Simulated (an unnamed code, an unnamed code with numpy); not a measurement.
# Electron–phonon renormalisation of the gap of C (Diamond), part 4 of 4

Aim: by how much do lattice vibrations shift the gap of C (Diamond) at 0 K and on heating?

unnamed code; DFT PBE, scalar-relativistic, plane waves, PAW.

So far, gap on the ground-state mesh (eV): step 2 (the cell as tabulated) 4.16; step 6 (frozen phonon, amplitude 0.11409 amu½ Å) 3.40; step 9 (phonons) 4.16; step 14 (another volume, V/V0 0.985) 4.20.

## (17) Another volume, V/V0 1.015

A slightly different volume, for the modes' and the gap's change with it.

input.yaml reads:

```yaml
crystal:
  lattice:
    - [0.0, 1.7922426336, 1.7922426336]
    - [1.7922426336, 0.0, 1.7922426336]
    - [1.7922426336, 1.7922426336, 0.0]
  atoms:
    - { symbol: C, position: [0.5, 0.5, 0.5] }
    - { symbol: C, position: [0.75, 0.75, 0.75] }
kpoints:
  mp_grid: { grid: [12, 12, 12] }
hamiltonian:
  xc: pbe
scf:
  occupations: { method: fixed }
output:
  forces: true
  stress: true
  eigenvalues: true
```

Run with:

```
> dft run input.yaml --threads 8 --pin off --max-ram 16384MiB --backend cpu --events-out ev --progress --plain --runs-dir out
```

Numbers of over 12 decimals in the logs are rounded to 6 here.

The log of the run:

```text
[...]
Crystal: 2 atoms, lattice volume = 11.514 Å³
Basis set: ecut = 420 eV, 229 PW (Γ), exchange–correlation on 36×36×36 points (8 copies of the dense FFT grid, shifted against one another)
Bands: 8, of which v1, the nominal top of the filled ones, is band 4 counted from 1 (3 counted from 0)
Symmetry: 48 space group operations
[...]
k-points: 72 of 1728
[...]
Free energy (F): -501.613954 eV
[...]
Internal energy: -501.613954 eV  (E = F + TS)
E sigma→0 (E₀):  -501.613954 eV
Fermi energy:    13.050126 eV
[...]
--- Stress (GPa, compression-positive) ---
       -4.585267      -0.000000       0.000000
       -0.000000      -4.585267       0.000000
       -0.000000       0.000000      -4.585267
  P = ⅓ Tr σ = -4.5853 GPa (-45.853 kbar)
--- Band table (eV; the first three rows and the last of 72) ---
[...]
[key lines of the parts left out:]
SCF converged after 6 iterations
```

Elapsed: 0.2 s, on 8 threads of Arm Neoverse V2, shared host; peak memory 0.24 GiB.

This step gave:

```
free energy                         : -501.6140 eV
pressure                            : -4.585 GPa
energy per atom                     : -250.8070 eV
volume per atom                     : 5.757 Å³/atom
gap on the ground-state mesh        : 4.126 eV
direct gap on the ground-state mesh : 5.552 eV
```

Between step 14 and this run (V/V0 1.015) the value for the gap on the ground-state mesh moves from 4.20 eV to 4.13 eV.

## (18) Band edges at this volume, V/V0 1.015

input.yaml, the sections that differ from step 17:

```yaml
scf:
  occupations: { method: gaussian, width: 0.01 }
  n_extra_bands: 8
output:
  eigenvalues: true
  eigenstates: { kpoints: [[0.0, 0.0, 0.0], [0.0, 0.362899977, 0.362899977]] }
checkpoint:
  read: start.run
  write: ck
  compress: false
  write_wavefunctions: false
  write_every: 100000
# crystal, kpoints, hamiltonian: as in step 17
```

The log of the run:

```text
[...]
Crystal: 2 atoms, lattice volume = 11.514 Å³
Basis set: ecut = 420 eV, 229 PW (Γ)
Bands: 12, of which v1, the nominal top of the filled ones, is band 4 counted from 1 (3 counted from 0)
Symmetry: 48 space group operations
[...]
k-points: 72 of 1728
[...]
Fermi energy:    15.112968 eV
[...]
--- Band table (eV; the first three rows and the last of 72) ---
  k-point 0: bands = [-8.2305, 13.0501, 13.0501, 13.0501, 18.6024, 18.6024, 18.6024, 25.9899, ... 4 higher]
  k-point 1: bands = [-8.0403, 11.8365, 12.7298, 12.7298, 19.0182, 19.0182, 19.2993, 26.1672, ... 4 higher]
  k-point 2: bands = [-7.4718, 9.3324, 12.0394, 12.0394, 19.9232, 19.9232, 20.3458, 26.6816, ... 4 higher]
  k-point 71: bands = [1.1533, 1.1533, 4.8502, 4.8502, 23.6054, 23.6054, 25.1623, 25.1623, ... 4 higher]
[key lines of the parts left out:]
SCF converged after 6 iterations
Free energy (F): -501.613952 eV
```

Run time: 0.26 s. Hardware: 8 threads; peak memory 0.23 GiB; 0.84 s of CPU time.

From the run's Fermi level; bands 1 to 4 are filled. Levels at the listed points:

| k1 | k2 | k3 | band 2 (eV) | band 3 (eV) | band 4 (eV) | band 5 (eV) | band 6 (eV) | band 7 (eV) |
| --- | --- | --- | --- | --- | --- | --- | --- | --- |
| 0 | 0 | 0 | -2.063 | -2.063 | -2.063 | 3.49 | 3.49 | 3.49 |
| 0 | 0.3629 | 0.3629 | -10.19 | -7.615 | -7.615 | 2.039 | 4.898 | 12.57 |

## (19) Phonons, V/V0 1.015

input.yaml, the sections that differ from step 18:

```yaml
scf:
  occupations: { method: fixed }
output:
  eigenvalues: true
phonons:
  method: dfpt
  qmesh: [3, 3, 3]
  temperatures: { t_max: 1000, t_step: 50 }
  qpath:
    path:
      - [[0.0, 0.0, 0.0], [0.5, 0.0, 0.5], [0.625, 0.25, 0.625]]
      - [[0.375, 0.375, 0.75], [0.0, 0.0, 0.0], [0.5, 0.5, 0.5], [0.5, 0.25, 0.75], [0.5, 0.0, 0.5]]
    npoints: 10
# crystal, kpoints, hamiltonian: as in step 18
# checkpoint: removed
```

The log of the run:

```text
[...]
Crystal: 2 atoms, lattice volume = 11.514 Å³
Basis set: ecut = 420 eV, 229 PW (Γ), exchange–correlation on 40×40×40 points (8 copies of the dense FFT grid, shifted against one another)
Bands: 8, of which v1, the nominal top of the filled ones, is band 4 counted from 1 (3 counted from 0)
Symmetry: 48 space group operations
k-points: 72 of 1728
[...]
E sigma→0 (E₀):  -501.613954 eV
Fermi energy:    13.050133 eV
[...]
--- Band table (eV; the first three rows and the last of 72) ---
[...]
ASR residual: 1.194e-5 → 0.000e0 eV/Å²; symmetrization residual: 5.684e-14 eV/Å²
  ASR residual per site (eV/Å²): 1.19e-5 1.19e-5
  Γ frequencies (cm⁻¹): 0.00 0.00 0.00 1276.05 1276.05 1276.05
--- Phonons (arbitrary-q DFPT): 4 irreducible q on the 3×3×3 mesh ---
[...]
interpolated dispersion: 62 rows × 6 modes
[...]
[key lines of the parts left out:]
SCF converged after 7 iterations
Free energy (F): -501.613954 eV
```

Elapsed: 3.7 s, on 8 threads; peak memory 0.5 GiB; 23 s of CPU time.

No LO-TO term. The phonon branches at the labelled points (cm⁻¹):

| point | branch 1 | branch 2 | branch 3 | branch 4 | branch 5 | branch 6 |
| --- | --- | --- | --- | --- | --- | --- |
| Γ | 0 | 0 | 0 | 1276 | 1276 | 1276 |
| halfway | 517 | 517 | 741 | 1185 | 1185 | 1298 |
| X | 793 | 793 | 1016 | 1016 | 1176 | 1176 |
| halfway | 783 | 843 | 1002 | 1024 | 1141 | 1187 |
| U | 750 | 961 | 972 | 1044 | 1051 | 1204 |
| jump to K | 750 | 961 | 972 | 1044 | 1051 | 1204 |
| halfway | 479 | 568 | 748 | 1198 | 1218 | 1260 |
| Γ | 0 | 0 | 0 | 1276 | 1276 | 1276 |
| halfway | 397 | 397 | 684 | 1225 | 1225 | 1284 |
| L | 555 | 555 | 1000 | 1168 | 1168 | 1255 |
| halfway | 669 | 774 | 984 | 1097 | 1178 | 1183 |
| W | 877 | 877 | 995 | 995 | 1134 | 1134 |
| halfway | 831 | 831 | 1009 | 1009 | 1156 | 1156 |
| X | 793 | 793 | 1016 | 1016 | 1176 | 1176 |

The phonon branches as a text plot (rows in cm⁻¹):

```
   1271 |***********            *******************
   1217 |   ***     *   **********         ****    ***
   1163 |      **    ***     ***               ***********  *****
   1109 |        *  *   *   ***                      **  ***
   1055 |         ***   ****                           *
   1000 |            *****                      *****************
    946 |        *       ****                  *
    892 |               *   ***               *         ****
    838 |       *      *       *                       * *  ***
    784 |           ******   **              *        *        **
    730 |      *  **      **    *                    * **
    676 |        *          *  *            *       * *
    622 |    ** *            **  *                 ***
    568 |                      **          *    ****
    514 |      *                  **          **
    460 |   *                   **        *  *
    406 |    **                  *          *
    352 |   *                     ***      *
    297 |  *                      **     *
    243 |  *                        *     *
    189 |                           **   *
    135 | *                          *  *
     81 |                            *  *
     27 |*                            **
         Γ           X  U|K            Γ         L        W     X
```

Between step 9 and this run (V/V0 1.015) the value for the highest frequency moves from 1317 cm⁻¹ to 1298 cm⁻¹.

## (20) Thermal expansion and the gap

Mode Grüneisen parameters and the bulk modulus give the expansion, and the volume potential turns it into a shift of the gap.

This step: DFT PBE, scalar-relativistic, plane waves, PAW (unnamed code with numpy post-processing).

This step gave:

```yaml
bulk_modulus: 439.5 GPa
mean_grueneisen: 0.915
volume_deformation_potential_of_the_gap: -2.259 eV
```

Modes matched by rank; isotropic. Lattice part, by row:

| T (K) | dV/V from the static cell (%) | volume expansion (1e-6/K) | gap shift (meV) |
| --- | --- | --- | --- |
| 0 | 1.124 | - | -25.4 |
| 100 | 1.125 | 0.105 | -25.4 |
| 200 | 1.129 | 1.06 | -25.5 |
| 300 | 1.15 | 3.21 | -26 |
| 400 | 1.195 | 5.66 | -27 |
| 600 | 1.348 | 9.35 | -30.4 |
| 800 | 1.558 | 11.4 | -35.2 |

## (21) What came out

| Quantity | Value |
| --- | --- |
| zero-point shift from zone-centre modes alone | -132 meV |
| gap shift at 0 K, 3×3×3 cells (54 atoms) | -478 meV ± 5 |
| gap shift at 300 K, 3×3×3 cells (54 atoms) | -482 meV ± 5 |
| gap shift at 600 K, 3×3×3 cells (54 atoms) | -532 meV ± 6 |
| shift by zero-point expansion | -25 meV |
| further shift by expansion from 0 to 300 K | -1 meV |

In words: Zero-point motion shifts the gap of C (Diamond) by about -478 meV in a supercell of 54 atoms. From 0 to 600 K the vibrations narrow the gap by 53 meV at fixed cell. The method is adiabatic and samples the harmonic distribution with a few configurations. The expansion comes from force constants on a 3×3×3 mesh. Among zone-centre modes the one at 1295 cm⁻¹ moves the gap most. Zone-centre modes alone weigh one wavevector as if it stood for the whole zone. The cell is held at the given size, where this functional leaves a pressure of 1.8 GPa; gaps, masses and elastic constants belong to that cell. Without spin–orbit coupling the valence top is threefold; the coupling would split off one band and change the heavy-hole masses.

Comparison with the measured values:

| quantity | measured | PBE, the unnamed code with numpy | PBE |
| --- | --- | --- | --- |
| bulk modulus (GPa) | 443 | 440 (-0.8 %) | - |
| Raman mode, first-order diamond Raman … (cm⁻¹) | 1332.9 | - | 1295 (-2.8 %) |

Measured values from arxiv:1701.05631 (2017) and pmc:7655941 (2020).

How well it matches: The bulk modulus is off by -0.8 %: good agreement. The Raman mode is off by -2.8 %: good agreement. The grades are ours: good and fair within 5 and 12 % for the bulk modulus and 3 and 7 % for the Raman mode. 1 further measured lines are left out: they lack a usable label, or no computed mode of their label or degeneracy could be paired (by label, or within 15 % without labels). For bulk modulus and Raman mode the calculation has a static lattice, without zero-point motion or thermal motion. No cell relaxation is part of this session.

[Launcher and loader lines and one remark on files are left out of these logs.]

[Logs are printed without paths, hosts, clocks, repeated set-up lines and the standing remarks that a program may print on its own settings, such as how far it seeks lower states.]

[Hosts, paths, dates, database ids (printed as entryN), source tags and the programs' standing remarks are cut or masked in the printed files.]
